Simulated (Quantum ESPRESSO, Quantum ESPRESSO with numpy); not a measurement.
# BAs: band edges against volume, part 3 of 3

How do the gap and the masses of BAs follow its volume? The cell was relaxed beforehand at this level; its volume lies 0.2 % over that of the starting entry.

Quantum ESPRESSO 7.5; DFT PBEsol, scalar-relativistic, plane waves, GBRV ultrasoft pseudopotentials.

So far, gap (eV): step 4 (band edges, V/V0 = 1) 1.08; step 8 (cell volume +2.0 %) 1.10; step 10 (cell volume -4.0 %) 1.04; step 12 (cell volume +4.0 %) 1.12; step 14 (cell volume -6.0 %) 1.02.

## (16) Band edges, V/V0 = 1.06

The input, bands.in:

```
&control
  verbosity = 'high'
   calculation = 'bands'
   prefix = 'x'
   outdir = './tmp'
   pseudo_dir = './pseudo'
/
&system
  nbnd = 12
   ibrav = 0
   nat = 2
   ntyp = 2
   ecutwfc = 40.0
   ecutrho = 240.0
   occupations = 'smearing'
   smearing = 'gaussian'
   degauss = 0.001
/
&electrons
  diago_full_acc = .true.
  diago_thr_init = 1.0d-9
   conv_thr = 1.0d-10
   mixing_beta = 0.7
   electron_maxstep = 100
/
ATOMIC_SPECIES
 B      10.8100  B.upf
 As     74.9216  As.upf
CELL_PARAMETERS angstrom
     0.000000000    2.437130734    2.437130734
     2.437130734    0.000000000    2.437130734
     2.437130734    2.437130734    0.000000000
ATOMIC_POSITIONS crystal
 B      0.000000000   0.000000000   0.000000000
 As     0.750000000   0.750000000   0.750000000
K_POINTS crystal
 106
   0.000000000  0.399807382  0.399807382 1
   0.000000000  0.415322638  0.415322638 1
   0.015515256  0.399807382  0.415322638 1
   0.015515256  0.415322638  0.399807382 1
   0.010970943  0.410778325  0.421749268 1
  -0.010970943  0.410778325  0.399807382 1
   0.010970943  0.421749268  0.410778325 1
  -0.010970943  0.399807382  0.410778325 1
      [... 98 more points cut here ...]
```

Command:

```sh
OMP_NUM_THREADS=1 mpirun -n 3 pw.x -nk 3 -in bands.in > bands.out
```

What it wrote:

```text
[banner, memory and clock lines left out]
Program PWSCF v.7.5

     Atomic positions and unit cell read from directory:
     ./tmp/x.save/

     Message from routine setup:
     using ibrav=0 with symmetry is DISCOURAGED, use correct ibrav instead

     G-vector sticks info

     bravais-lattice index     =            0
     lattice parameter (alat)  =       6.5132  a.u.
     unit-cell volume          =     195.3723 (a.u.)^3
     number of atoms/cell      =            2
     number of atomic types    =            2
     number of electrons       =         8.00
[...]
19.7003  23.7836  24.7369  26.0571

          k = 0.5654 0.0219-0.0000 (   824 PWs)   bands (ev):

    -4.0855   0.6651   4.1160   4.1269   8.9351   9.9801  17.6418  17.6944
    19.5644  23.6274  24.4241  26.3043

          k = 0.5654-0.0000 0.0219 (   824 PWs)   bands (ev):

    -4.0855   0.6651   4.1160   4.1269   8.9351   9.9801  17.6418  17.6944
    19.5644  23.6274  24.4241  26.3043

     [... levels at further points cut ...]
          k = 0.0095-0.0095-0.0095 (   869 PWs)   bands (ev):

    -7.1270   7.7348   7.7626   7.7626  10.9608  10.9616  10.9616  11.7620
    16.9262  20.5484  20.5484  21.9290

     XML data file, pseudopotentials, collected wavefunctions
```

Run time: 15 s. Hardware: 3 MPI ranks of Intel Xeon at 2.80GHz (Skylake/Cascade Lake), shared host; peak memory 0.17 GiB; 44 s of CPU time.

Principal masses from central differences at 0.008 and 0.03 1/Å; none where several bands meet, where no mass tensor could be fitted or where the gap at the point is too small for a parabola; 0.04 and 0.08 1/Å away from Γ, extrapolated to zero step, since the plane-wave count jumps with k. Band extrema:

```
      band     point  k1      k2      k3  valleys in the zone  degeneracy  E - E_VBM (eV)  direct gap there (eV)  m1 (m_e)  m2 (m_e)  m3 (m_e)  DOS mass of one valley (m_e)  conductivity mass (m_e)  non-parabolicity (1/eV)
conduction  Γ-X 0.80   0  0.3998  0.3998                    6           1           1.138                  4.773     0.214     0.214      1.08                         0.366                    0.292                        -
   valence         Γ   0       0       0                    1           3               0                  3.185         -         -         -                             -                        -                        -
```

The gap is 1.138 eV, +57 meV against the first member of the series.

## (17) Cell, V/V0 = 0.91

The cell differs from the one that the last finished run ended in (a 3.447 → 3.276 Å, b 3.447 → 3.276 Å, c 3.447 → 3.276 Å).

The input, scf.in:

```
&control
   calculation = 'scf'
   prefix = 'x'
   outdir = './tmp'
   pseudo_dir = './pseudo'
   tprnfor = .true.
   tstress = .true.
/
&system
   ibrav = 0
   nat = 2
   ntyp = 2
   ecutwfc = 40.0
   ecutrho = 240.0
   occupations = 'smearing'
   smearing = 'gaussian'
   degauss = 0.001
/
&electrons
   conv_thr = 1.0d-10
   mixing_beta = 0.7
   electron_maxstep = 100
/
ATOMIC_SPECIES
 B      10.8100  B.upf
 As     74.9216  As.upf
CELL_PARAMETERS angstrom
     0.000000000    2.316277928    2.316277928
     2.316277928    0.000000000    2.316277928
     2.316277928    2.316277928    0.000000000
ATOMIC_POSITIONS crystal
 B      0.000000000   0.000000000   0.000000000
 As     0.750000000   0.750000000   0.750000000
K_POINTS automatic
 8 8 8 0 0 0
```

Command:

```sh
OMP_NUM_THREADS=1 mpirun -n 3 pw.x -nk 3 -in scf.in > scf.out
```

What it wrote:

```text
[banner, memory and clock lines left out]
Program PWSCF v.7.5

     Message from routine setup:
     using ibrav=0 with symmetry is DISCOURAGED, use correct ibrav instead

     G-vector sticks info

     bravais-lattice index     =            0
     lattice parameter (alat)  =       6.1902  a.u.
     unit-cell volume          =     167.7253 (a.u.)^3
     number of atoms/cell      =            2
     number of atomic types    =            2
[...]
Total force =     0.000000     Total SCF correction =     0.000000

     Computing stress (Cartesian axis) and pressure

          total   stress  (Ry/bohr**3)                   (kbar)     P=      161.28
   0.00109637   0.00000000   0.00000000          161.28        0.00        0.00
   0.00000000   0.00109637   0.00000000            0.00      161.28        0.00
   0.00000000   0.00000000   0.00109637            0.00        0.00      161.28

     XML data file, charge density, pseudopotentials, collected wavefunctions
[key lines of the parts left out:]
!    total energy              =     -46.33422126 Ry
the Fermi energy is    10.5725 ev
convergence has been achieved in   8 iterations
```

The job ended after 3.4 s (3 MPI ranks; peak memory 0.17 GiB).

The pressure is 16.13 GPa.

The run ends at a pressure of 16.13 GPa.

## (18) Band edges, V/V0 = 0.91

The input, bands.in:

```
&control
  verbosity = 'high'
   calculation = 'bands'
   prefix = 'x'
   outdir = './tmp'
   pseudo_dir = './pseudo'
/
&system
  nbnd = 12
   ibrav = 0
   nat = 2
   ntyp = 2
   ecutwfc = 40.0
   ecutrho = 240.0
   occupations = 'smearing'
   smearing = 'gaussian'
   degauss = 0.001
/
&electrons
  diago_full_acc = .true.
  diago_thr_init = 1.0d-9
   conv_thr = 1.0d-10
   mixing_beta = 0.7
   electron_maxstep = 100
/
ATOMIC_SPECIES
 B      10.8100  B.upf
 As     74.9216  As.upf
CELL_PARAMETERS angstrom
     0.000000000    2.316277928    2.316277928
     2.316277928    0.000000000    2.316277928
     2.316277928    2.316277928    0.000000000
ATOMIC_POSITIONS crystal
 B      0.000000000   0.000000000   0.000000000
 As     0.750000000   0.750000000   0.750000000
K_POINTS crystal
 106
   0.000000000  0.406716161  0.406716161 1
   0.000000000  0.421462044  0.421462044 1
   0.014745883  0.406716161  0.421462044 1
   0.014745883  0.421462044  0.406716161 1
   0.010426914  0.417143075  0.427569989 1
  -0.010426914  0.417143075  0.406716161 1
   0.010426914  0.427569989  0.417143075 1
  -0.010426914  0.406716161  0.417143075 1
      [... 98 more points cut here ...]
```

Command:

```sh
OMP_NUM_THREADS=1 mpirun -n 3 pw.x -nk 3 -in bands.in > bands.out
```

What it wrote:

```text
[banner, memory and clock lines left out]
Program PWSCF v.7.5

     Atomic positions and unit cell read from directory:
     ./tmp/x.save/

     Message from routine setup:
     using ibrav=0 with symmetry is DISCOURAGED, use correct ibrav instead

     G-vector sticks info

     bravais-lattice index     =            0
     lattice parameter (alat)  =       6.1902  a.u.
     unit-cell volume          =     167.7253 (a.u.)^3
     number of atoms/cell      =            2
     number of atomic types    =            2
     number of electrons       =         8.00
[...]
23.3149  28.1044  28.3341  29.6440

          k = 0.5752 0.0209 0.0000 (   714 PWs)   bands (ev):

    -2.7667   2.0494   5.5598   5.5693  10.8680  11.8659  21.1587  21.2138
    23.1954  27.7732  28.1286  29.9149

          k = 0.5752 0.0000 0.0209 (   714 PWs)   bands (ev):

    -2.7667   2.0494   5.5598   5.5693  10.8680  11.8659  21.1587  21.2138
    23.1954  27.7732  28.1286  29.9149

     [... levels at further points cut ...]
          k = 0.0090-0.0090-0.0090 (   725 PWs)   bands (ev):

    -6.4532   9.8258   9.8510   9.8510  13.2532  13.2532  13.2567  15.8305
    19.8105  23.3074  23.3074  24.6825

     XML data file, pseudopotentials, collected wavefunctions
```

Elapsed: 8.8 s, on 3 MPI ranks; peak memory 0.17 GiB.

Principal masses from central differences at 0.008 and 0.03 1/Å; none where several bands meet, where no mass tensor could be fitted or where the gap at the point is too small for a parabola; 0.04 and 0.08 1/Å away from Γ, extrapolated to zero step, since the plane-wave count jumps with k. Band extrema:

```
      band     point  k1      k2      k3  valleys in the zone  degeneracy  E - E_VBM (eV)  direct gap there (eV)  m1 (m_e)  m2 (m_e)  m3 (m_e)  DOS mass of one valley (m_e)  conductivity mass (m_e)  non-parabolicity (1/eV)
conduction  Γ-X 0.81   0  0.4067  0.4067                    6           1           0.981                   5.26     0.206     0.206      1.09                         0.358                    0.282                        -
   valence         Γ   0       0       0                    1           3               0                  3.387         -         -         -                             -                        -                        -
```

The gap is 0.981 eV, -100 meV against the first member of the series.

## (19) Cell, V/V0 = 0.88

The cell differs from the one that the last finished run ended in (a 3.276 → 3.239 Å, b 3.276 → 3.239 Å, c 3.276 → 3.239 Å).

Edit scf.in of step 17 so:

```diff
@@ -27,5 +27,5 @@
 CELL_PARAMETERS angstrom
-     0.000000000    2.316277928    2.316277928
-     2.316277928    0.000000000    2.316277928
-     2.316277928    2.316277928    0.000000000
+     0.000000000    2.290539376    2.290539376
+     2.290539376    0.000000000    2.290539376
+     2.290539376    2.290539376    0.000000000
 ATOMIC_POSITIONS crystal
```

Command:

```sh
OMP_NUM_THREADS=1 mpirun -n 3 pw.x -nk 3 -in scf.in > scf.out
```

What it wrote:

```text
[banner, memory and clock lines left out]
Program PWSCF v.7.5

     Message from routine setup:
     using ibrav=0 with symmetry is DISCOURAGED, use correct ibrav instead

     G-vector sticks info

     bravais-lattice index     =            0
     lattice parameter (alat)  =       6.1214  a.u.
     unit-cell volume          =     162.1959 (a.u.)^3
     number of atoms/cell      =            2
     number of atomic types    =            2
[...]
Total force =     0.000000     Total SCF correction =     0.000000

     Computing stress (Cartesian axis) and pressure

          total   stress  (Ry/bohr**3)                   (kbar)     P=      233.93
   0.00159021   0.00000000   0.00000000          233.93        0.00        0.00
   0.00000000   0.00159021  -0.00000000            0.00      233.93       -0.00
   0.00000000  -0.00000000   0.00159021            0.00       -0.00      233.93

     XML data file, charge density, pseudopotentials, collected wavefunctions
[key lines of the parts left out:]
!    total energy              =     -46.32680202 Ry
the Fermi energy is    11.1387 ev
convergence has been achieved in   8 iterations
```

It took 3.1 s on 3 MPI ranks; peak memory 0.17 GiB; 8.5 s of CPU time.

The pressure is 23.39 GPa.

The run ends at a pressure of 23.39 GPa.

## (20) Band edges, V/V0 = 0.88

The input, bands.in:

```
&control
  verbosity = 'high'
   calculation = 'bands'
   prefix = 'x'
   outdir = './tmp'
   pseudo_dir = './pseudo'
/
&system
  nbnd = 12
   ibrav = 0
   nat = 2
   ntyp = 2
   ecutwfc = 40.0
   ecutrho = 240.0
   occupations = 'smearing'
   smearing = 'gaussian'
   degauss = 0.001
/
&electrons
  diago_full_acc = .true.
  diago_thr_init = 1.0d-9
   conv_thr = 1.0d-10
   mixing_beta = 0.7
   electron_maxstep = 100
/
ATOMIC_SPECIES
 B      10.8100  B.upf
 As     74.9216  As.upf
CELL_PARAMETERS angstrom
     0.000000000    2.290539376    2.290539376
     2.290539376    0.000000000    2.290539376
     2.290539376    2.290539376    0.000000000
ATOMIC_POSITIONS crystal
 B      0.000000000   0.000000000   0.000000000
 As     0.750000000   0.750000000   0.750000000
K_POINTS crystal
 106
   0.000000000  0.408610077  0.408610077 1
   0.000000000  0.423192103  0.423192103 1
   0.014582027  0.408610077  0.423192103 1
   0.014582027  0.423192103  0.408610077 1
   0.010311050  0.418921127  0.429232177 1
  -0.010311050  0.418921127  0.408610077 1
   0.010311050  0.429232177  0.418921127 1
  -0.010311050  0.408610077  0.418921127 1
      [... 98 more points cut here ...]
```

Command:

```sh
OMP_NUM_THREADS=1 mpirun -n 3 pw.x -nk 3 -in bands.in > bands.out
```

What it wrote:

```text
[banner, memory and clock lines left out]
Program PWSCF v.7.5

     Atomic positions and unit cell read from directory:
     ./tmp/x.save/

     Message from routine setup:
     using ibrav=0 with symmetry is DISCOURAGED, use correct ibrav instead

     G-vector sticks info

     bravais-lattice index     =            0
     lattice parameter (alat)  =       6.1214  a.u.
     unit-cell volume          =     162.1959 (a.u.)^3
     number of atoms/cell      =            2
     number of atomic types    =            2
     number of electrons       =         8.00
[...]
24.1742  28.9108  29.4337  30.4878

          k = 0.5779 0.0206 0.0000 (   696 PWs)   bands (ev):

    -2.4493   2.3688   5.9030   5.9121  11.3276  12.3037  21.9973  22.0528
    24.0581  28.5749  29.2168  30.7630

          k = 0.5779 0.0000 0.0206 (   696 PWs)   bands (ev):

    -2.4493   2.3688   5.9030   5.9121  11.3276  12.3037  21.9973  22.0528
    24.0581  28.5749  29.2168  30.7630

     [... levels at further points cut ...]
          k = 0.0089-0.0089-0.0089 (   707 PWs)   bands (ev):

    -6.2932  10.3226  10.3476  10.3476  13.8008  13.8008  13.8048  16.7852
    20.5053  23.9613  23.9613  25.3310

     XML data file, pseudopotentials, collected wavefunctions
```

Run time: 9.2 s. Hardware: 3 MPI ranks; peak memory 0.17 GiB.

Principal masses from central differences at 0.008 and 0.03 1/Å; none where several bands meet, where no mass tensor could be fitted or where the gap at the point is too small for a parabola; 0.04 and 0.08 1/Å away from Γ, extrapolated to zero step, since the plane-wave count jumps with k. Band extrema:

```
      band     point  k1      k2      k3  valleys in the zone  degeneracy  E - E_VBM (eV)  direct gap there (eV)  m1 (m_e)  m2 (m_e)  m3 (m_e)  DOS mass of one valley (m_e)  conductivity mass (m_e)  non-parabolicity (1/eV)
conduction  Γ-X 0.82   0  0.4086  0.4086                    6           1          0.9436                  5.376     0.204     0.204      1.09                         0.357                     0.28                        -
   valence         Γ   0       0       0                    1           3               0                  3.438         -         -         -                             -                        -                        -
```

The gap is 0.944 eV, -137 meV against the first member of the series.

## (21) The series

This step: DFT PBEsol, scalar-relativistic, plane waves, GBRV ultrasoft pseudopotentials (Quantum ESPRESSO with numpy post-processing).

Volume imposed; symmetry fixes shape and sites; hole masses are thermal values and scatter by a few per cent. Series, by row:

```
V/V0  strain of the first free axis  strain of the second free axis  pressure (GPa)  volume (Å³/atom)  gap (eV)  VBM       CBM  electron conductivity mass (m_e)  hole conductivity mass (m_e)
0.88                              -                               -           23.39             12.02    0.9436    Γ  Γ-X 0.82                              0.28                         0.312
0.91                              -                               -           16.13             12.43     0.981    Γ  Γ-X 0.81                             0.282                          0.31
0.94                              -                               -            9.91             12.84     1.016    Γ  Γ-X 0.81                             0.283                         0.309
0.96                              -                               -            6.26             13.11     1.039    Γ  Γ-X 0.81                             0.285                         0.308
0.98                              -                               -            2.97             13.38      1.06    Γ  Γ-X 0.81                             0.286                         0.313
   1                              -                               -               0             13.66     1.081    Γ  Γ-X 0.80                             0.287                         0.317
1.02                              -                               -           -2.68             13.93     1.101    Γ  Γ-X 0.80                             0.289                          0.32
1.04                              -                               -            -5.1              14.2      1.12    Γ  Γ-X 0.80                              0.29                         0.324
1.06                              -                               -           -7.28             14.48     1.138    Γ  Γ-X 0.80                             0.292                         0.327
```

## (22) What came out

```
V/V0 = 0.88 : gap 0.944 eV, electron conductivity mass 0.28 mₑ, pressure 23.4 GPa
V/V0 = 0.91 : gap 0.981 eV, electron conductivity mass 0.282 mₑ, pressure 16.1 GPa
V/V0 = 0.94 : gap 1.016 eV, electron conductivity mass 0.283 mₑ, pressure 9.9 GPa
V/V0 = 0.96 : gap 1.039 eV, electron conductivity mass 0.285 mₑ, pressure 6.3 GPa
V/V0 = 0.98 : gap 1.060 eV, electron conductivity mass 0.286 mₑ, pressure 3.0 GPa
V/V0 = 1    : gap 1.081 eV, electron conductivity mass 0.287 mₑ, pressure 0.0 GPa
V/V0 = 1.02 : gap 1.101 eV, electron conductivity mass 0.289 mₑ, pressure -2.7 GPa
V/V0 = 1.04 : gap 1.120 eV, electron conductivity mass 0.29 mₑ, pressure -5.1 GPa
V/V0 = 1.06 : gap 1.138 eV, electron conductivity mass 0.292 mₑ, pressure -7.3 GPa
```

In words: A parabola through the 5 volumes nearest rest with the conduction minimum at Γ–X gives dE_g/dlnV = 1.01 eV at V/V0 = 1, and the pressures give a bulk modulus of 141 GPa there, so the gap moves by -7 meV/GPa. The structure type is kept, and no dislocations or phase changes relieve the strain. Masses in the series are curvatures where the edge is a single band and thermal averages where it is degenerate or crowded, so they are not all alike in kind. Semilocal functionals usually give gaps that are too small, and light masses that are too light along with them. Spin–orbit coupling is left out, which can shift and split bands of the heavier elements.

[Launcher and loader lines and one remark on files are left out of these logs.]

[Logs are printed without paths, hosts, clocks, repeated set-up lines and the standing remarks that a program may print on its own settings, such as how far it seeks lower states.]

[Hosts, paths, dates, database ids (printed as entryN), source tags and the programs' standing remarks are cut or masked in the printed files.]
